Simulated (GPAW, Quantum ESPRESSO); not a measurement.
# AlWO4 (Cmmm): the O K absorption edge, part 5 of 5

Do two independent programs agree on the O K edge of AlWO4 (Cmmm)? The same cell and functional are run with XSpectra and with GPAW.

Quantum ESPRESSO 7.5 and GPAW 26.7.0; core-hole supercells, plane-wave PAW LDA.

So far. Step 10 (The field without a hole (GPAW)): The mesh shows no gap, so the system is treated as a metal and the core electron is put at the Fermi level (neutral cell). Step 11 (Spectrum without a core hole, O atom 3 (GPAW)): Main maxima below 24 eV (height): 0.6 eV (1.39), 5.0 eV (1.79), 12.2 eV (2.45) and 20.4 eV (0.57). 

## (13) Spectrum with XCH, O atom 3 (GPAW)

Level of this step: X-ray absorption from dipole matrix elements to empty bands, plane-wave PAW LDA (GPAW).

The holes are 5.4 Å apart. The excited electron is kept in the cell, where it fills the lowest empty states and screens the hole. After the field has converged, empty bands are computed with the density fixed and the dipole matrix elements are summed.

xas.py

```python
import numpy as np
from ase import Atoms
from ase.parallel import parprint, paropen
from gpaw import GPAW, PW, FermiDirac, Mixer, MixerDif, setup_paths
from gpaw.test import gen
setup_paths.insert(0, '.')
gen('O', name='fch1s', xcname='LDA', corehole=(1, 0, 1), write_xml=True)
from gpaw.mpi import world
world.barrier()

atoms = Atoms('W2Al2O8',
    cell=[[3.17173431, -3.32172528, 2.82216346],
     [3.17173431, 3.32172528, 2.82216346],
     [-3.17173431, 3.32172528, 2.82216346]],
    scaled_positions=[[0.25, 0, 0.25],
     [0.75, 0, 0.75],
     [0, 0.5, 0.5],
     [0.5, 0.5, 0],
     [0.71529261, 0.78470739, 0.5],
     [0.21529261, 0.78470739, 0],
     [0.28470739, 0.21529261, 0.5],
     [0.78470739, 0.21529261, 0],
     [0.25, 0.69829635, 0.55170365],
     [0.75, 0.69829635, 0.05170365],
     [0.25, 0.30170365, 0.94829635],
     [0.75, 0.30170365, 0.44829635]],
    pbc=True)
atoms.calc = calc = GPAW(legacy_gpaw=True, mode=PW(500, force_complex_dtype=True), xc='LDA', setups={4: 'fch1s'},
    kpts={'size': (6, 6, 6), 'gamma': True}, occupations=FermiDirac(0.1),
    charge=-1, mixer=Mixer(0.1, 5, 50), maxiter=150,
    convergence={'density': 0.0001, 'eigenstates': 1e-6}, txt='scf.txt')
energy = atoms.get_potential_energy() + calc.get_reference_energy()
ef = calc.get_fermi_level()
out = dict(energy=energy, fermi=ef, forces=atoms.get_forces().tolist())
parprint(f'all-electron energy {energy:.4f} eV, Fermi level {ef:.4f} eV')
ev = np.array([[calc.get_eigenvalues(k, s) for k in range(len(calc.get_ibz_k_points()))] for s in range(calc.get_number_of_spins())])
out['homo'], out['lumo'], out['counts'] = ev[ev < ef].max(), ev[ev > ef].min(), sorted(set((ev < ef).sum((0, 2)).tolist()))
out['filled'] = (ev[:, 0] < ef).sum(1).tolist()

from ase.units import Ha
from gpaw.xas import dipole_matrix_elements
nb = int(calc.get_number_of_electrons() / 2) + 84
top, nb = nb, nb + 8 + nb // 12
nscf = calc.fixed_density(kpts={'size': (7, 7, 7), 'gamma': True}, nbands=nb,
    convergence={'bands': top, 'eigenstates': 5e-3}, maxiter=60, txt='nscf.txt')
cell = atoms.cell.array
ops = [cell.T @ U.T @ np.linalg.inv(cell.T) for U in nscf.wfs.kd.symmetry.op_scc]
E = np.arange(-6, 34, 0.1)
fwhm = np.interp(E, [4, 25], [0.9, 3.5])
Y, X, zero, highest = 0, 0, 1e9, 1e9
for spin in range(nscf.get_number_of_spins()):
    wfs = nscf.wfs
    mine = wfs.bd.get_slice()  # this rank's bands
    A = dipole_matrix_elements(wfs.setups[4])
    eps = np.zeros((wfs.kd.nibzkpts, nb))
    d = np.zeros((3, A.shape[1], wfs.kd.nibzkpts, nb), complex)
    for kpt in wfs.kpt_u:
        if kpt.s == spin and 4 in kpt.P_ani:
            eps[kpt.k, mine] = kpt.eps_n * Ha
            d[:, :, kpt.k, mine] = (kpt.weight * wfs.nspins / 2) ** 0.5 * np.inner(A, kpt.P_ani[4])
    world.sum(eps)
    world.sum(d)
    T = np.einsum('amkn,bmkn->abkn', d, d.conj()).real
    T = sum(np.einsum('ai,ijkn,bj->abkn', R, T, R) for R in ops) / len(ops)
    empty = eps > ef
    zero, highest = min(zero, eps[empty].min()), min(highest, eps[:, top - 1].min())
    lines = [(eps, T, empty)] if spin == 0 else lines + [(eps, T, empty)]
for eps, T, empty in lines:
    f = np.einsum('aakn->akn', T).reshape(3, -1)
    x = eps.ravel() - zero
    w = np.interp(x, E, fwhm) / 2.35482
    g = np.exp(-0.5 * ((E[:, None] - x) / w) ** 2) / (w * (2 * np.pi) ** 0.5)
    Y = Y + (f * empty.ravel()) @ g.T
    X = X + (f * ~empty.ravel()) @ g.T
out.update(E=E.round(2).tolist(), xas=Y.tolist(), xes=X.tolist(), zero=zero, valid=highest - zero, nk=len(eps), nb=nb)
for i in range(0, len(E), 10):
    parprint(f'{E[i]:7.2f}', *(f'{v:10.3e}' for v in Y[:, i]))
import json
with paropen('out.json', 'w') as f:
    json.dump(out, f)
```

Run with:

```
> OMP_NUM_THREADS=1 mpirun -n 4 gpaw python xas.py
```

Numbers of over 12 decimals in the logs are rounded to 6 here.

The log of the run:

```text
Input parameters:
  charge: -1
  convergence: {density: 0.0001,
                eigenstates: 1e-06}
  kpts: {gamma: True,
         size: (6, 6, 6)}
  maxiter: 150
  mixer: {backend: pulay,
          beta: 0.1,
          method: separate,
          nmaxold: 5,
          weight: 50}
  mode: {ecut: 500.0,
         force_complex_dtype: True,
         name: pw}
  occupations: {fixmagmom: False,
                name: fermi-dirac,
                width: 0.1}
  setups: {4: fch1s}

Initialize ...

[... PAW data sets ...]

Reference energy: -905861.652864  # eV

Spin-paired calculation

[... convergence settings ...]
Symmetries present (total): 4
  [... symmetry matrices ...]

216 k-points: 6 x 6 x 6 Monkhorst-Pack grid + [1/12,1/12,1/12]
46 k-points in the irreducible part of the Brillouin zone
       k-points in crystal coordinates                weights
   0:     0.00000000    0.00000000    0.00000000          1/216
   1:     0.16666667   -0.16666667   -0.16666667          2/216
   2:     0.16666667    0.00000000   -0.16666667          4/216
   3:     0.16666667    0.00000000    0.00000000          4/216
   4:     0.16666667    0.16666667   -0.16666667          2/216
   5:     0.16666667    0.16666667    0.00000000          4/216
   6:     0.16666667    0.16666667    0.16666667          2/216
   7:     0.33333333   -0.33333333   -0.33333333          2/216
   8:     0.33333333   -0.33333333    0.16666667          4/216
   9:     0.33333333   -0.16666667   -0.33333333          4/216
          ...
  45:     0.50000000    0.50000000    0.50000000          1/216

Wave functions: Plane wave expansion
  Cutoff energy: 500.000 eV
  Number of coefficients (min, max): 3000, 3038
  Pulay-stress correction: 0.000000 eV/Ang^3 (de/decut=0.000000)
  Using FFTW library
  Wavefunction extrapolation:
    Improved wavefunction reuse through dual PAW basis

Occupation numbers: Fermi-Dirac:
  width: 0.1000  # eV

Eigensolver
   Davidson(niter=2)

Densities:
  Coarse grid: 28*28*28 grid
  Fine grid: 56*56*56 grid
  Total Charge: 0.000000

Density mixing:
  Method: separate
  Backend: pulay
  Linear mixing parameter: 0.1
  old densities: 5
  Width of damping distribution: 1.1
  Damping of long wavelength oscillations: 50

[... Hamiltonian set-up ...]
Number of atoms: 12
Number of atomic orbitals: 66
Number of bands in calculation: 54
Number of valence electrons: 83
Bands to converge: occupied

... initialized

Initializing position-dependent things.

Density initialized from atomic densities
Creating initial wave functions:
  54 bands from LCAO basis set

           O     O   O

              Al
            WO  O    O O
                   Al

            W     O

Atomic positions and initial magnetic moments

Positions:
   0 W      0.000000    0.000000    1.411082    ( 0.0000,  0.0000,  0.0000)
   1 W      0.000000   -0.000000    4.233245    ( 0.0000,  0.0000,  0.0000)
   2 Al     0.000000    3.321725    2.822163    ( 0.0000,  0.0000,  0.0000)
   3 Al     3.171734    0.000000    2.822163    ( 0.0000,  0.0000,  0.0000)
   4 O      3.171734    1.891439    5.644327    ( 0.0000,  0.0000,  0.0000)
   5 O      3.171734    1.891439    2.822163    ( 0.0000,  0.0000,  0.0000)
   6 O      0.000000    1.430286    2.822163    ( 0.0000,  0.0000,  0.0000)
   7 O      3.171734   -1.891439    2.822163    ( 0.0000,  0.0000,  0.0000)
   8 O      1.257887    3.321725    4.233245    ( 0.0000,  0.0000,  0.0000)
   9 O      4.429621   -0.000000    4.233245    ( 0.0000,  0.0000,  0.0000)
  10 O     -1.257887    3.321725    4.233245    ( 0.0000,  0.0000,  0.0000)
  11 O      1.913848   -0.000000    4.233245    ( 0.0000,  0.0000,  0.0000)

Unit cell:
           periodic     x           y           z      points  spacing
  1. axis:    yes    3.171734   -3.321725    2.822163    28     0.1536
  2. axis:    yes    3.171734    3.321725    2.822163    28     0.1639
  3. axis:    yes   -3.171734    3.321725    2.822163    28     0.1506

  Lengths:   5.390581   5.390581   5.390581
  Angles:   72.084902 116.860515  76.079662

Effective grid spacing dv^(1/3) = 0.1756

iter:   1  -137.169937
iter:   2  -131.274640   -1.08  -0.93
iter:   3  -125.548190   -0.67  -1.04
iter:   4  -125.250931   -2.14  -1.36
iter:   5  -125.134053   -1.92  -1.43
iter:   6  -125.031844   -2.16  -1.70
iter:   7  -125.001026   -3.09  -2.17
iter:   8  -124.998433c  -3.60  -2.48
iter:   9  -124.994588c  -3.92  -2.63
iter:  10  -124.994206c  -4.77  -3.00
iter:  11  -124.993941c  -4.79  -3.16
iter:  12  -124.993899c  -5.88  -3.58
iter:  13  -124.993870c  -5.78  -3.67
iter:  14  -124.993879c  -6.59c -3.91
iter:  15  -124.993885c  -7.31c -4.05c

Converged after 15 iterations.

Dipole moment: (0.433310, -0.078862, 0.385553) |e|*Ang

Energy contributions relative to reference atoms: (reference = -905861.652864)

Kinetic:        +96.028686
Potential:     -102.022112
External:        +0.000000
XC:            -118.935921
Entropy (-ST):   -0.122179
Local:           -0.003448
SIC:             +0.000000
--------------------------
Free energy:   -125.054974
Extrapolated:  -124.993885

Showing only first 2 kpts
 Kpt  Band  Eigenvalues  Occupancy
  0    39      6.54825    2.00000
  0    40      6.93419    2.00000
  0    41      8.67514    1.91438
  0    42      9.37454    0.04020

  1    39      6.24426    2.00000
  1    40      7.07255    2.00000
  1    41      8.87252    1.51294
[...]
Fermi level: 8.98586

No gap
No difference between direct/indirect transitions

Forces in eV/Ang:
  0 W     0.00000    2.76787   -1.51755
  1 W     0.00000    2.76787    1.51755
  2 Al    0.00000   -2.17803    0.00000
  3 Al    0.00000    0.08892    0.00000
  4 O     0.00000   -3.06548    0.00000
  5 O     0.00000   -0.03021    0.00000
  6 O     0.00000    0.21061    0.00000
  7 O     0.00000   -0.82545    0.00000
  8 O     0.06188    0.06732   -0.09589
  9 O     0.06188    0.06732    0.09589
 10 O    -0.06188    0.06732   -0.09589
 11 O    -0.06188    0.06732    0.09589
Scalar-relativistic atomic LDA calculation for O (Oxygen, Z=8)
Core hole in 1s state (1s occupation: 1.0)
300 radial gridpoints.
|------------------------------------------------|
|------------------------------------------------|
[... the atom generator's iteration count ...]

Energy contributions:
-------------------------
Kinetic:      +54.046737
XC:            -5.876031
Potential:   -102.458324
-------------------------
Total:        -54.287618

state      eigenvalue         ekin         rmax
-----------------------------------------------
1s^1.0 :   -21.731873    30.611423        0.127
2s^2.0 :    -1.594915     4.066245        0.801
2p^4.0 :    -1.067100     3.825706        0.682
-----------------------------------------------
(units: Bohr and Hartree)

Generating PAW setup
Kinetic energy of the core from tauc = 30.636371
Cutoffs:
rc(s)=1.300
rc(p)=1.130
rc(d)=1.170
rc(vbar)=1.300
rc(comp)=1.260
rc(nct)=1.300

Kinetic energy of the core states: 30.611423
Charge: 1.0
Core electrons: 1.0
Valence electrons: 6.0
Pseudo-core charge: 0.000198
Shape function alpha=6.299
Pseudo-electron charge 5.280306
state    eigenvalue         norm
--------------------------------
2s(2) :    -1.594915     1.065643
*s    :    -0.594915
2p(4) :    -1.067100     0.787205
*p    :    -0.067100
*d    :     0.000000
--------------------------------

Diagonalizing with gridspacing h=0.050

state   all-electron     PAW
-------------------------------
2s:      -1.594915    -1.596334
2p:      -1.067100    -1.073375
*d:                   -0.060686
*f:                   -0.013559
-------------------------------
all-electron energy -905986.6467 eV, Fermi level 8.9859 eV
[...]
31.00  6.700e-05  8.030e-05  8.227e-05
  32.00  7.260e-05  8.689e-05  9.913e-05
  33.00  7.348e-05  8.097e-05  1.029e-04
```

The O K spectrum, O atom 3, excited-electron core hole (neutral cell) (energy from the lowest empty level; intensity scaled to a mean of 1 over the first 20 eV; polarised curves are means over the symmetry-equivalent atoms):

| E (eV) | isotropic | ε ∥ x | ε ∥ y | ε ∥ z |
| --- | --- | --- | --- | --- |
| -2.0 | 0.00 | 0.00 | 0.00 | 0.00 |
| -1.5 | 0.00 | 0.00 | 0.00 | 0.00 |
| -1.0 | 0.01 | 0.02 | 0.00 | 0.00 |
| -0.5 | 0.14 | 0.35 | 0.04 | 0.04 |
| 0.0 | 0.67 | 1.46 | 0.25 | 0.30 |
| 0.5 | 0.89 | 1.71 | 0.43 | 0.52 |
| 1.0 | 0.66 | 1.04 | 0.41 | 0.53 |
| 1.5 | 0.57 | 0.76 | 0.36 | 0.59 |
| 2.0 | 0.43 | 0.36 | 0.18 | 0.75 |
| 2.5 | 0.32 | 0.06 | 0.09 | 0.80 |
| 3.0 | 0.15 | 0.01 | 0.13 | 0.31 |
| 3.5 | 0.63 | 0.04 | 1.04 | 0.82 |
| 4.0 | 2.08 | 0.12 | 2.55 | 3.58 |
| 4.5 | 2.10 | 0.11 | 2.04 | 4.15 |
| 5.0 | 1.03 | 0.06 | 1.47 | 1.57 |
| 5.5 | 0.83 | 0.11 | 1.46 | 0.91 |
| 6.0 | 0.90 | 0.29 | 1.47 | 0.93 |
| 6.5 | 1.04 | 0.69 | 1.66 | 0.76 |
| 7.0 | 1.19 | 1.22 | 1.75 | 0.59 |
| 7.5 | 1.30 | 1.50 | 1.84 | 0.57 |
| 8.0 | 1.49 | 1.45 | 2.30 | 0.71 |
| 8.5 | 1.81 | 1.33 | 3.00 | 1.10 |
| 9.0 | 2.01 | 1.32 | 3.12 | 1.60 |
| 9.5 | 1.94 | 1.44 | 2.44 | 1.92 |
| 10.0 | 1.87 | 1.72 | 1.84 | 2.04 |
| 10.5 | 2.01 | 2.01 | 1.88 | 2.14 |
| 11.0 | 2.14 | 2.05 | 2.20 | 2.17 |
| 11.5 | 1.97 | 1.72 | 2.26 | 1.92 |
| 12.0 | 1.52 | 1.20 | 1.89 | 1.45 |
| 12.5 | 1.06 | 0.76 | 1.35 | 1.08 |
| 13.0 | 0.78 | 0.51 | 0.86 | 0.96 |
| 13.5 | 0.64 | 0.45 | 0.52 | 0.96 |
| 14.0 | 0.59 | 0.50 | 0.32 | 0.94 |
| 14.5 | 0.55 | 0.57 | 0.22 | 0.84 |
| 15.0 | 0.50 | 0.61 | 0.20 | 0.69 |
| 15.5 | 0.45 | 0.58 | 0.21 | 0.57 |
| 16.0 | 0.41 | 0.50 | 0.25 | 0.49 |
| 16.5 | 0.40 | 0.44 | 0.29 | 0.45 |
| 17.0 | 0.40 | 0.43 | 0.35 | 0.43 |
| 17.5 | 0.44 | 0.48 | 0.42 | 0.41 |
| 18.0 | 0.48 | 0.56 | 0.50 | 0.39 |
| 18.5 | 0.53 | 0.66 | 0.55 | 0.39 |
| 19.0 | 0.57 | 0.75 | 0.56 | 0.39 |
| 19.5 | 0.59 | 0.82 | 0.54 | 0.40 |
| 20.0 | 0.59 | 0.88 | 0.49 | 0.41 |
| 20.5 | 0.59 | 0.93 | 0.44 | 0.41 |
| 21.0 | 0.58 | 0.95 | 0.40 | 0.40 |
| 21.5 | 0.57 | 0.95 | 0.38 | 0.39 |
| 22.0 | 0.56 | 0.91 | 0.39 | 0.37 |
| 22.5 | 0.54 | 0.84 | 0.43 | 0.35 |
| 23.0 | 0.52 | 0.74 | 0.48 | 0.34 |
| 23.5 | 0.50 | 0.63 | 0.54 | 0.33 |
| 24.0 | 0.49 | 0.54 | 0.61 | 0.32 |
| 24.5 | 0.49 | 0.46 | 0.69 | 0.32 |
| 25.0 | 0.50 | 0.41 | 0.76 | 0.33 |
| 25.5 | 0.52 | 0.40 | 0.83 | 0.33 |
| 26.0 | 0.54 | 0.40 | 0.88 | 0.33 |
| 26.5 | 0.56 | 0.43 | 0.90 | 0.34 |
| 27.0 | 0.58 | 0.48 | 0.90 | 0.36 |
| 27.5 | 0.61 | 0.54 | 0.88 | 0.40 |
| 28.0 | 0.64 | 0.61 | 0.86 | 0.45 |
| 28.5 | 0.69 | 0.69 | 0.85 | 0.53 |
| 29.0 | 0.76 | 0.77 | 0.88 | 0.64 |
| 29.5 | 0.86 | 0.85 | 0.95 | 0.77 |
| 30.0 | 0.96 | 0.92 | 1.04 | 0.93 |
| 30.5 | 1.08 | 0.98 | 1.14 | 1.11 |
| 31.0 | 1.19 | 1.04 | 1.24 | 1.28 |
| 31.5 | 1.28 | 1.09 | 1.32 | 1.43 |
| 32.0 | 1.34 | 1.13 | 1.35 | 1.54 |

Main maxima below 24 eV (height): 0.4 eV (0.91), 4.2 eV (2.39), 9.1 eV (2.02), 11.0 eV (2.14) and 20.0 eV (0.59). 

The total-energy difference is 534.75 eV. With the free-atom term of -8.83 eV for this edge, the photon energy is 525.92 eV.

## (14) The two programs side by side

The line shapes differ (Lorentzian half width 0.4 eV up to 4 eV, rising linearly to 1.75 eV at 25 eV (not a setting of the program: the run's 0.4 eV curve was folded afterwards with a further Lorentzian above 4 eV), against Gaussian full width 0.9 eV up to 4 eV, rising linearly to 3.5 eV at 25 eV), so both get a further Gaussian of 1.5 eV full width before they are compared; the Lorentzian tails remain.

| E (eV) | XSpectra | GPAW |
| --- | --- | --- |
| -2.00 | 0.09 | 0.01 |
| -1.25 | 0.16 | 0.06 |
| -0.50 | 0.36 | 0.30 |
| 0.25 | 0.60 | 0.61 |
| 1.00 | 0.66 | 0.65 |
| 1.75 | 0.60 | 0.50 |
| 2.50 | 0.59 | 0.40 |
| 3.25 | 0.86 | 0.73 |
| 4.00 | 1.37 | 1.41 |
| 4.75 | 1.42 | 1.44 |
| 5.50 | 1.19 | 1.06 |
| 6.25 | 1.17 | 1.01 |
| 7.00 | 1.28 | 1.19 |
| 7.75 | 1.45 | 1.44 |
| 8.50 | 1.64 | 1.74 |
| 9.25 | 1.73 | 1.91 |
| 10.00 | 1.72 | 1.95 |
| 10.75 | 1.70 | 1.98 |
| 11.50 | 1.53 | 1.80 |
| 12.25 | 1.20 | 1.33 |
| 13.00 | 0.91 | 0.88 |
| 13.75 | 0.74 | 0.65 |
| 14.50 | 0.64 | 0.55 |
| 15.25 | 0.56 | 0.48 |
| 16.00 | 0.52 | 0.43 |
| 16.75 | 0.50 | 0.42 |
| 17.50 | 0.50 | 0.45 |
| 18.25 | 0.53 | 0.50 |
| 19.00 | 0.55 | 0.56 |
| 19.75 | 0.55 | 0.58 |
| 20.50 | 0.54 | 0.59 |
| 21.25 | 0.53 | 0.57 |
| 22.00 | 0.52 | 0.55 |
| 22.75 | 0.50 | 0.53 |
| 23.50 | 0.49 | 0.51 |
| 24.25 | 0.49 | 0.50 |
| 25.00 | 0.50 | 0.51 |
| 25.75 | 0.52 | 0.53 |
| 26.50 | 0.54 | 0.56 |
| 27.25 | 0.57 | 0.60 |
| 28.00 | 0.61 | 0.65 |
| 28.75 | 0.68 | 0.74 |
| 29.50 | 0.76 | 0.87 |
| 30.25 | 0.84 | 1.02 |
| 31.00 | 0.90 | 1.17 |
| 31.75 | 0.93 | 1.28 |

|  | XSpectra | GPAW |
| --- | --- | --- |
| k mesh of the spectrum | 7×7×7 | 7×7×7 |
| cutoff (eV) | 680 | 500 |
| highest intensity below 16 eV after the common broadening, eV (height) | 9.4 (1.73) | 10.6 (1.99) |
| zero, corrected photon energy (eV) | 525.8 | 525.9 |
| core time, hole field and spectrum | 43 min | – |

## (15) What the core hole does

XSpectra's curves. Both curves are counted from their own zero, so only the shift of weight within the empty states shows.

| E (eV) | no hole | XCH |
| --- | --- | --- |
| -2.0 | 0.06 | 0.06 |
| -1.0 | 0.13 | 0.12 |
| 0.0 | 0.64 | 0.58 |
| 1.0 | 1.11 | 0.63 |
| 2.0 | 0.85 | 0.51 |
| 3.0 | 0.33 | 0.43 |
| 4.0 | 0.44 | 1.69 |
| 5.0 | 1.56 | 1.12 |
| 6.0 | 1.06 | 1.02 |
| 7.0 | 0.77 | 1.26 |
| 8.0 | 0.83 | 1.39 |
| 9.0 | 0.89 | 2.09 |
| 10.0 | 1.46 | 1.60 |
| 11.0 | 1.53 | 2.31 |
| 12.0 | 2.67 | 1.33 |
| 13.0 | 1.89 | 0.74 |
| 14.0 | 1.10 | 0.67 |
| 15.0 | 0.84 | 0.55 |
| 16.0 | 0.58 | 0.41 |
| 17.0 | 0.49 | 0.40 |
| 18.0 | 0.44 | 0.52 |
| 19.0 | 0.61 | 0.60 |
| 20.0 | 0.59 | 0.58 |
| 21.0 | 0.56 | 0.54 |
| 22.0 | 0.55 | 0.57 |
| 23.0 | 0.56 | 0.47 |
| 24.0 | 0.40 | 0.44 |
| 25.0 | 0.37 | 0.47 |
| 26.0 | 0.43 | 0.54 |
| 27.0 | 0.47 | 0.56 |
| 28.0 | 0.42 | 0.48 |
| 29.0 | 0.42 | 0.71 |
| 30.0 | 0.53 | 0.94 |
| 31.0 | 0.69 | 1.22 |
| 32.0 | 0.96 | 1.30 |

With each curve scaled to its own mean, the area from −2 to 6 eV with the hole is 5.7 against 5.5, and the centre of weight from −1 to 20 eV moves by -0.6 eV (first and strongest maxima below 20 eV: 0.8 eV (1.16), 5.0 eV (1.57), 9.9 eV (1.46) and 12.2 eV (2.74) without the hole, 0.4 eV (0.80), 4.3 eV (2.07), 9.0 eV (2.10) and 11.1 eV (2.37) with it); the shape changes all the same, by 51 % r.m.s.

## (16) What came out

| Item | Value |
| --- | --- |
| absorber and edge | O K, atom 3 of the ground-state input (counted from 1) |
| surroundings | 1 Al at 1.89 Å and 2 W at 2.01 Å (distorted trigonal planar, site symmetry m2m) |
| highest intensity below 16 eV (XSpectra, narrow line) | 11.1 eV above the zero, height 2.37 |
| photon energy of the zero, with the added terms | 525.8 eV (raw 534.6 eV; LDA puts this hole about 4 eV below PBE, itself good to a few eV) |

What this shows: The two programs agree closely: 12 % r.m.s. remains over the first 14 eV after a relative shift of 0.2 eV, and their photon-energy zeros differ by 0.2 eV. What differs may come from the PAW partial waves, meshes, cutoffs and line shapes. In XSpectra the O K edge of atom 3, with 1 Al at 1.89 Å and 2 W at 2.01 Å (distorted trigonal planar, site symmetry m2m), has its highest intensity of the first 16 eV at 11.1 eV above the zero, near 537 eV in photon energy (LDA puts this hole about 4 eV below PBE, itself good to a few eV), 2.4 times the mean level of the first 20 eV (Lorentzian half width 0.4 eV). In XSpectra: With each curve scaled to its own mean, the area from −2 to 6 eV with the hole is 5.7 against 5.5, and the centre of weight from −1 to 20 eV moves by -0.6 eV (first and strongest maxima below 20 eV: 0.8 eV (1.16), 5.0 eV (1.57), 9.9 eV (1.46) and 12.2 eV (2.74) without the hole, 0.4 eV (0.80), 4.3 eV (2.07), 9.0 eV (2.10) and 11.1 eV (2.37) with it); the shape changes all the same, by 51 % r.m.s. In GPAW: With each curve scaled to its own mean, the area from −2 to 6 eV with the hole is 5.5 against 5.7, and the centre of weight from −1 to 20 eV moves by -0.5 eV (first and strongest maxima below 20 eV: 0.6 eV (1.39), 5.0 eV (1.79) and 12.2 eV (2.45) without the hole, 0.4 eV (0.91), 4.2 eV (2.39), 9.1 eV (2.02) and 11.0 eV (2.14) with it); the shape changes all the same, by 55 % r.m.s. In XSpectra, at the O K edge of atom 3 polarisation matters most near 4.3 eV, where the curves differ by 3.7 on this scale. 3 further runs of this session are left out of this account as redundant. The primitive cell holds an odd number of electrons, so a spin-paired run has to come out metallic; that is right for a metal, but some such compounds are magnetic or distorted insulators. The crystal has 2 inequivalent O sites and not all are shown here, while a measurement adds them all. The holes are only 5.4 Å apart, so the shape is probably not converged with cell size; no larger cell was run here. The structure is a computed Materials Project entry and may be a hypothetical form.

[Banner, clock and machine lines of the logs are left out without a mark of their own.]

[Logs are printed without paths, hosts, clocks, repeated set-up lines and the standing remarks that a program may print on its own settings, such as how far it seeks lower states.]

[Hosts, paths, dates, database ids (printed as entryN), source tags and the programs' standing remarks are cut or masked in the printed files.]

[Lists of maxima count a maximum above −3 eV only where it reaches 4 % of the highest in the window and stands out from its surroundings by 2 % of it (1.5 % where it reaches 55 %); shoulders and weaker maxima are passed over, and of the rest the first, up to two pre-edge ones and the few strongest are named.]
